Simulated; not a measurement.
# The substitutional impurity P_Si in SiC (P6_3mc) at charge +1

Aim: the structure, spin and electronic states of P_Si in SiC (P6_3mc) with charge +1. The model is a cell of 108 host atoms with 1 Si taken out and 1 P put in.

Calculated with an electronic-structure code; plane-wave PAW DFT, r2SCAN and HSE06; relaxation and single points of a defect supercell at fixed charge in a uniform background.

## 1. Starting point

The cell holds 108 atoms: 53 Si, 54 C and 1 P. Its edges and angles: a = 9.236 Å, b = 9.236 Å, c = 15.108 Å, α = 90.0°, β = 90.0°, γ = 120.0°. It derives from SiC (space group P6_3mc). Nearest the centre at fractional (0.667, 0.667, 0.500): P101 at 0.00 Å, C71 at 1.89 Å, C107 at 1.89 Å, C59 at 1.89 Å, C104 at 1.89 Å, Si77 at 3.08 Å, Si53 at 3.08 Å, Si5 at 3.08 Å. The cell carries charge +1.

Screening for the image-charge correction: ε∞ = (7.09, 7.09, 7.35), ε0 = (10.43, 10.43, 10.95), computed on the host (DFPT, PBEsol, on the r2SCAN cell), and a cell off the functional's own equilibrium shifts the ionic part.

The cell's shortest repeat is 9.2 Å.

## 2. Geometry, r2SCAN

Random displacements of about 0.05 Å break the site symmetry at the start, so that the relaxation can reach a distorted minimum if there is one. Forces are taken at one point at (¼, ¼, ¼). The cell holds 1 electron fewer than the neutral one, with a uniform background that keeps it neutral on the whole.

qp1.relax/input.yaml reads:

```yaml
crystal:
  lattice:
    - [3.07866498, 0.0, 0.0]
    - [-1.53933249, 2.66620208, 0.0]
    - [0.0, 0.0, 15.1078644]
  atoms:
    - { symbol: Si, position: [0.333333, 0.666667, 0.832985] }
    - { symbol: Si, position: [0.666667, 0.333333, 0.332985] }
    - { symbol: Si, position: [0.666667, 0.333333, 0.666501] }
    - { symbol: Si, position: [0.333333, 0.666667, 0.166501] }
    - { symbol: Si, position: [0.0, 0.0, 0.499722] }
    - { symbol: Si, position: [0.0, 0.0, 0.999722] }
    - { symbol: C, position: [0.0, 0.0, 0.874367] }
    - { symbol: C, position: [0.0, 0.0, 0.374367] }
    - { symbol: C, position: [0.333333, 0.666667, 0.707997] }
    - { symbol: C, position: [0.666667, 0.333333, 0.207997] }
    - { symbol: C, position: [0.666667, 0.333333, 0.541528] }
    - { symbol: C, position: [0.333333, 0.666667, 0.041528] }
  supercell: [3, 3, 1]
  defects: [{ substitution: { at: 100, symbol: P } }]
total_charge: 1
basis:
  ecutwfc: 500
  xc_grid: 2
hamiltonian:
  xc: r2scan
  pseudopotentials: { kind: paw, paw: { folder: soft_1 } }
kpoints:
  mp_grid: { grid: [1, 1, 1], shift: [0.25, 0.25, 0.25] }
scf:
  occupations: { method: fixed }
  max_iter: 100
output:
  forces: true
  charged_corrections:
    epsilon: [7.09, 7.09, 7.35]
    static_epsilon: [10.43, 10.43, 10.95]
    defect_position: [0.666667, 0.666667, 0.499722]
relax:
  f_tol: 0.02
  max_steps: 60
  random_displacement: { amplitude: 0.05, seed: 7289 }
checkpoint:
  write: "../qp1.relax.run"
  compress: false
  write_wavefunctions: true
  write_every: 100000
```

Started as:

```bash
$ dft run input.yaml --threads 8 --pin off --max-ram 18841MiB --backend cpu --events-out ev --progress --plain --runs-dir out
```

Numbers of over 12 decimals in the logs are rounded to 6 here.

Log:

```text
[... repeated set-up lines and file paths are left out, and long positions are rounded to six places ...]
Engine: dft, aarch64-unknown-linux-gnu
Pseudopotentials: kind: paw
Pseudopotential: Si, paw, valence charge 4, recommended cutoff 500 eV (meta_gga), soft_1/Si.paw
Pseudopotential: C, paw, valence charge 4, recommended cutoff 500 eV (meta_gga), soft_1/C.paw
Pseudopotential: P, paw, valence charge 5, recommended cutoff 500 eV (meta_gga), soft_1/P.paw
Functional definition: r2SCAN
  parameter k0 = 0.174
  parameter k1 = 0.065
  parameter a1 = 4.9479
  exchange = r2scan_x(k0 = k0, k1 = k1, a1 = a1)
  correlation = r2scan_c
Crystal: 108 atoms, lattice volume = 1116.095 Å³
Basis set: ecut = 500 eV, 28399 PW (Γ), exchange–correlation on 144×144×240 points (8 copies of the dense FFT grid, shifted against one another)
Bands: 324, of which v1, the nominal top of the filled ones, is band 216 counted from 1 (215 counted from 0)
Symmetry: 1 space group operations
k-points: 1
Non-local potential: Si, projectors of the file, l = 0: 2, l = 1: 2, l = 2: 1
Non-local potential: C, projectors of the file, l = 0: 2, l = 1: 2, l = 2: 1
Non-local potential: P, projectors of the file, l = 0: 2, l = 1: 2, l = 2: 1
PAW form: soft (Blöchl's): semilocal exchange-correlation on the pseudo side does not see the compensation charge
PAW frozen core: Si, regenerated for the run's functional (the file was generated under x = pbe(κ = 0.804, μ = 0.219515), c = pbe(β = 0.066725))
PAW frozen core: C, regenerated for the run's functional (the file was generated under x = pbe(κ = 0.804, μ = 0.219515), c = pbe(β = 0.066725))
PAW frozen core: P, regenerated for the run's functional (the file was generated under x = pbe(κ = 0.804, μ = 0.219515), c = pbe(β = 0.066725))
PAW one-centre angular grid: Si, 302 points (default); XC on 160 Gauss nodes
PAW one-centre angular grid: C, 302 points (default); XC on 219 of its mesh's 2255 points in the sphere
PAW one-centre angular grid: P, 302 points (default); XC on 160 Gauss nodes
Initial density: superposition of atomic densities (chi_scale 0.1, normalization cell, long waves kept (reshape's long-wave potential 0.10 eV rms))
Initial wavefunctions: pseudopotential atomic-orbital guess
Functional: x = r2scan, c = r2scan; τ floored in thin density (d = 2e-4 eV/Å³)
SCF iter   1: F=—  HF=-48323.177822 eV  |F-HF|=—  |Δ(HF+E_count)|=         —  Δρ=1.34e-1  dr2=2.50e2  dr2_τ=2.76e1  ethr=3.10e-3  ⟨swp⟩=5.0  Hψ=1112  notcnv=0  defer=104
preconditioner: auto → Resta (q_TF=auto, 2.329 Å⁻¹)  ε∞=3.9  [insulator: Δε(μ)=4.308 eV  Ē_g=13.675 eV  n_scr=244 (ndim 8)  ℏωp=23.1 eV  f_vac=0.000  ε∞_Penn≈3.9]
SCF iter   2: F=—  HF=-48260.435493 eV  |F-HF|=—  |Δ(HF+E_count)|=    6.27e1  Δρ=4.91e-2  dr2=2.55e1  dr2_τ=2.84e0  ethr=3.10e-3  ⟨swp⟩=3.0  Hψ=676  notcnv=0  defer=104
SCF iter   3: F=—  HF=-48261.892820 eV  |F-HF|=—  |Δ(HF+E_count)|=    1.46e0  Δρ=1.89e-2  dr2=2.64e0  dr2_τ=8.58e-2  ethr=3.10e-3  ⟨swp⟩=3.0  Hψ=502  notcnv=0  defer=104
SCF iter   4: F=—  HF=-48262.386494 eV  |F-HF|=—  |Δ(HF+E_count)|=   4.94e-1  Δρ=1.67e-3  dr2=2.70e-2  dr2_τ=3.00e-3  ethr=6.10e-4  ⟨swp⟩=3.0  Hψ=439  notcnv=0  defer=106
SCF iter   5: F=—  HF=-48262.390114 eV  |F-HF|=—  |Δ(HF+E_count)|=   3.62e-3  Δρ=4.70e-4  dr2=2.65e-3  dr2_τ=1.50e-4  ethr=6.25e-6  ⟨swp⟩=4.0  Hψ=389  notcnv=0  defer=106
SCF iter   6: F=—  HF=-48262.390361 eV  |F-HF|=—  |Δ(HF+E_count)|=   2.48e-4  Δρ=1.14e-4  dr2=1.83e-4  dr2_τ=1.34e-5  ethr=6.12e-7  ⟨swp⟩=2.0  Hψ=448  notcnv=0  defer=106
SCF iter   7: F=—  HF=-48262.390394 eV  |F-HF|=—  |Δ(HF+E_count)|=   3.27e-5  Δρ=3.36e-5  dr2=1.48e-5  dr2_τ=1.27e-6  ethr=4.24e-8  ⟨swp⟩=2.0  Hψ=437  notcnv=0  defer=106
SCF iter   8: F=-48262.390395 eV  HF=-48262.390395 eV  |F-HF|=1.28e-7  |Δ(HF+E_count)|=   1.06e-6  Δρ=8.33e-6  dr2=8.27e-7  dr2_τ=8.50e-8  ethr=2.31e-9  ⟨swp⟩=4.0  Hψ=922  notcnv=0
SCF 1 converged in 8 iterations: F = -48262.390395 eV  dr2 = 8.27e-7
  greatest PAW one-centre occupation: 0.748 electrons in one spin orbital (limit 2), on the P atom at site 100 (counted from 0), in its partial waves of l = 0
relax step   1: F+E_penalty+E_count = -48262.39039500 eV  Δ(F+E_penalty+E_count) = +0.000e0 eV  max|allowed force component| = 2.727e0 eV/Å  Δτ_max = 0.0000 Å  (8 SCF iters, dr2 threshold 1.00e-5 eV, accepted)
[... the SCF cycles and remarks between the steps are left out from here to the last step ...]
relax step   2: F+E_penalty+E_count = -48265.23676403 eV  Δ(F+E_penalty+E_count) = -2.846e0 eV  max|allowed force component| = 1.211e0 eV/Å  Δτ_max = 0.0703 Å  (6 SCF iters, dr2 threshold 1.00e-4 eV, accepted)
relax step   3: F+E_penalty+E_count = -48266.15767954 eV  Δ(F+E_penalty+E_count) = -9.209e-1 eV  max|allowed force component| = 2.083e-1 eV/Å  Δτ_max = 0.0537 Å  (5 SCF iters, dr2 threshold 9.16e-5 eV, accepted)
relax step   4: F+E_penalty+E_count = -48266.16441989 eV  Δ(F+E_penalty+E_count) = -6.740e-3 eV  max|allowed force component| = 9.038e-2 eV/Å  Δτ_max = 0.0128 Å  (5 SCF iters, dr2 threshold 2.71e-6 eV, accepted)
relax step   5: F+E_penalty+E_count = -48266.16631971 eV  Δ(F+E_penalty+E_count) = -1.900e-3 eV  max|allowed force component| = 2.838e-2 eV/Å  Δτ_max = 0.0038 Å  (5 SCF iters, dr2 threshold 5.11e-7 eV, accepted)
SCF iter   1: F=—  HF=-48266.167277 eV  |F-HF|=—  |Δ(HF+E_count)|=         —  Δρ=2.84e-4  dr2=8.60e-4  dr2_τ=1.08e-3  ethr=4.74e-6  ⟨swp⟩=5.0  Hψ=526  notcnv=0  defer=106
SCF iter   2: F=—  HF=-48266.167235 eV  |F-HF|=—  |Δ(HF+E_count)|=   4.13e-5  Δρ=1.68e-4  dr2=2.76e-4  dr2_τ=1.43e-6  ethr=1.99e-7  ⟨swp⟩=2.0  Hψ=536  notcnv=0  defer=106
SCF iter   3: F=—  HF=-48266.167207 eV  |F-HF|=—  |Δ(HF+E_count)|=   2.88e-5  Δρ=2.08e-5  dr2=2.87e-6  dr2_τ=2.41e-7  ethr=6.38e-8  ⟨swp⟩=2.0  Hψ=426  notcnv=0  defer=105
SCF iter   4: F=—  HF=-48266.166738 eV  |F-HF|=—  |Δ(HF+E_count)|=   4.69e-4  Δρ=6.40e-6  dr2=2.72e-7  dr2_τ=1.54e-8  ethr=6.65e-10  ⟨swp⟩=2.0  Hψ=437  notcnv=0  defer=103
SCF iter   5: F=-48266.166738 eV  HF=-48266.166738 eV  |F-HF|=7.31e-9  |Δ(HF+E_count)|=   2.12e-7  Δρ=1.22e-6  dr2=1.90e-8  dr2_τ=1.86e-9  ethr=2.31e-11  ⟨swp⟩=4.0  Hψ=922  notcnv=0
SCF 6 converged in 5 iterations: F = -48266.166738 eV  dr2 = 1.90e-8
relax step   6: F+E_penalty+E_count = -48266.16673807 eV  Δ(F+E_penalty+E_count) = -4.184e-4 eV  max|allowed force component| = 5.270e-3 eV/Å  Δτ_max = 0.0031 Å  (5 SCF iters, accepted)
NSCF: frozen V_eff on 1 k-points
the band table was solved once a step of the walk had ended and its energy, with any forces and stress, was formed, with the checks that follow a solve (1768 applications of the Hamiltonian). They found nothing against the state; [...]
iter 1 solved again at ethr=4.44e-12 eV; its pass at ethr=3.10e-3 eV (dr2=1.92e-8 eV) is discarded
SCF iter   1: F=—  HF=-48266.166738 eV  |F-HF|=—  |Δ(HF+E_count)|=         —  Δρ=1.22e-6  dr2=1.91e-8  dr2_τ=1.86e-9  ethr=4.44e-12  ⟨swp⟩=1.0  Hψ=900  notcnv=0
SCF iter   2: F=-48266.166738 eV  HF=-48266.166738 eV  |F-HF|=9.60e-10  |Δ(HF+E_count)|=   1.69e-9  Δρ=5.78e-7  dr2=3.25e-9  dr2_τ=1.58e-10  ethr=4.42e-12  ⟨swp⟩=3.0  Hψ=748  notcnv=0
SCF 7 converged in 2 iterations: F = -48266.166738 eV  dr2 = 3.25e-9
NSCF: frozen V_eff on 1 k-points
the band table was solved once a step of the walk had ended and its energy, with any forces and stress, was formed, with the checks that follow a solve (1052 applications of the Hamiltonian). They found nothing against the state; [...]
SCF converged after 2 iterations
Free energy (F): -48266.166738 eV
Harris-Foulkes:  -48266.166738 eV  (|F-HF|=9.60e-10)
Internal energy: -48266.166738 eV  (E = F + TS)
E sigma→0 (E₀):  -48266.166738 eV
Fermi energy:    9.139723 eV
--- Per-component energies (eV) ---
  E_band       = 1358.532059
  E_kinetic    = 7216.374747
  E_local      = -5157.781161  (includes V_loc(G=0)·N_el)
  E_nonlocal   = 2382.784216
  E_hartree    = 1745.277742
  E_xc         = -5481.821278
  E_vxc        = -6360.554268  (∫ρ·V_xc dr)
  E_paw        = -33520.216892  (= ΣΔE_a)
  E_vpaw       = -508.891049  (= ΣTr[D̂ρ^β])
  E_aug_tail   = 0.000783  (compensation charges beyond the density's cutoff)
  E_vtau       = 296.043426  (kinetic-family band-sum trace: ∫τ·v_τ [+ j·A + Jᵃ·Aᵃ] dr)
  E_ewald      = -15445.305310
  E_core_change = -5.479586  (= ΣΔE_core)
  E_smearing   = -0.000000  (= −TS)
  E_closure    = 0.000000  (closes the sum)
  E_deformation_potential = 18.074093  (in the stress; not in F)
  Σ components = -48266.166738   (vs F -48266.166738, Δ=0.00e0)
--- Forces (eV/Å), atoms counted from 1 ---
  atom   1  Si    -0.00099288    -0.00104430    -0.00043576
  atom   2  Si     0.00481869    -0.00260416    -0.00165967
  [... 2 atoms left out ...]
  atom   5  Si    -0.00105468     0.00038184    -0.00121480
  [... 47 atoms left out ...]
  atom  53  Si    -0.00034006     0.00036707    -0.00031995
  [... 5 atoms left out ...]
  atom  59  C      0.00215371    -0.00161739    -0.00175736
  [... 5 atoms left out ...]
  atom  65  Si     0.00000598     0.00118160    -0.00091395
  [... 5 atoms left out ...]
  atom  71  C      0.00251963    -0.00083713    -0.00319052
  [... 5 atoms left out ...]
  atom  77  Si    -0.00128579    -0.00112536    -0.00121523
  [... 11 atoms left out ...]
  atom  89  Si    -0.00299401     0.00084882    -0.00173255
  [... 11 atoms left out ...]
  atom 101  P     -0.00214819     0.00120998    -0.00065515
  [... 2 atoms left out ...]
  atom 104  C     -0.00280207     0.00132039     0.00150451
  [... 2 atoms left out ...]
  atom 107  C      0.00177574    -0.00027766    -0.00275464
  [... 1 atom left out ...]
  max |Σ_I F_I| component: 9.19e-2 eV/Å
--- Charged-cell corrections in eV (Makov–Payne, q = +1.000 e, ε = [10.430, 10.430, 10.950]) ---
  F (periodic)     = -48266.166738  (uncorrected; the corrections below are reported, never added to it)
  E_corr1          = +0.166523  (monopole, q²α_M/2ε̄L, of the cell on which ε is isotropic)
  F Makov-Payne    = -48266.000215  (F + E_corr1; no measured alignment; for a localised charge, not one spread in a band: unchecked)
  no potential alignment in this run, which stands beside a crystal: run the host's input off dft write-host-input, and read the two finished runs by dft place-levels (neither reads a slab, a wire or a sheet, whose cell leaves a vacuum)
--- Band table (eV) ---
  k-point 0: bands = ["-7.0608", "-6.2684", "-6.0783", "-5.9334", [... 316 left out ...] "18.0701", "18.0851", "18.1389", "18.1574"]
--- Relaxed structure (6 steps of the walk, 6 accepted, 0 SCFs on fresh bases) ---
  F+E_penalty+E_count = -48266.16673807 eV   max|allowed force component| = 5.270e-3 eV/Å
  atoms:
    - { symbol: Si, position: [0.111940, 0.222096, 0.833587] }
    - { symbol: Si, position: [0.222262, 0.111702, 0.332688] }
    [... 2 atoms left out ...]
    - { symbol: Si, position: [1.269704502437647e-6, 0.002742, 0.499115] }
    [... 47 atoms left out ...]
    - { symbol: Si, position: [0.331323, 0.334076, 0.499108] }
    [... 5 atoms left out ...]
    - { symbol: C, position: [0.559133, 0.451746, 0.540672] }
    [... 5 atoms left out ...]
    - { symbol: Si, position: [0.331569, 0.665364, 0.499141] }
    [... 5 atoms left out ...]
    - { symbol: C, position: [0.559118, 0.774988, 0.540684] }
    [... 5 atoms left out ...]
    - { symbol: Si, position: [0.668711, 0.002513, 0.499144] }
    [... 11 atoms left out ...]
    - { symbol: Si, position: [0.668672, 0.334204, 0.499135] }
    [... 11 atoms left out ...]
    - { symbol: P, position: [0.666790, 0.667307, 0.500135] }
    [... 2 atoms left out ...]
    - { symbol: C, position: [0.666442, 0.667540, 0.378832] }
    [... 2 atoms left out ...]
    - { symbol: C, position: [0.882368, 0.774953, 0.540680] }
    [... 1 atom left out ...]
```

Elapsed: 87 s, on 8 threads of Arm Neoverse V2, shared host; peak memory 3.1 GiB.

Step by step:

| step | energy less that of the first step (eV) | largest force component (eV/Å) |
| --- | --- | --- |
| 1 | 0.0000 | 2.7271 |
| 2 | -2.8464 | 1.2105 |
| 3 | -3.7673 | 0.2083 |
| 4 | -3.7740 | 0.0904 |
| 5 | -3.7759 | 0.0284 |
| 6 | -3.7763 | 0.0053 |

The atoms that moved most (Å, from the sites as typed, ahead of the random displacement, the mean shift of all atoms taken out):

| atom | dx | dy | dz | length |
| --- | --- | --- | --- | --- |
| C104 | -0.008 | 0.005 | 0.063 | 0.064 |
| C59 | -0.003 | 0.056 | -0.017 | 0.059 |
| C107 | -0.049 | -0.025 | -0.017 | 0.058 |
| C71 | 0.043 | -0.025 | -0.017 | 0.053 |
| Si53 | -0.024 | 0.004 | -0.014 | 0.028 |
| Si5 | -0.015 | 0.020 | -0.014 | 0.028 |
| Si62 | -0.020 | 0.011 | 0.002 | 0.023 |
| Si77 | 0.005 | 0.018 | -0.013 | 0.023 |

The largest force component ends at 0.0053 eV/Å, within the tolerance of 0.02 eV/Å. The energy fell by 3.78 eV, counted from the randomly displaced start.

Neighbours of P101 at the end:

| atom | distance (Å) |
| --- | --- |
| C71 | 1.828 |
| C59 | 1.830 |
| C107 | 1.830 |
| C104 | 1.833 |
| Si29 | 3.085 |
| Si89 | 3.085 |
| Si77 | 3.087 |
| Si65 | 3.087 |
| Si63 | 3.088 |
| Si5 | 3.088 |
| Si53 | 3.088 |
| Si98 | 3.091 |
| Si50 | 3.092 |
| Si99 | 3.092 |
| Si51 | 3.092 |
| Si62 | 3.093 |

(Continued in part 2 of 2.)

[Logs are printed without paths, hosts, clocks, repeated set-up lines and the standing remarks that a program may print on its own settings, such as how far it seeks lower states.]

[Hosts, paths, dates, database ids (printed as entryN), source tags and the programs' standing remarks are cut or masked in the printed files.]

[A defect's name tells the site on which it was built; relaxed atoms can leave that site.]

[For some hosts the program warned that the k-mesh of the response run may be too coarse for force constants and the static dielectric constant; such warnings are not shown here.]
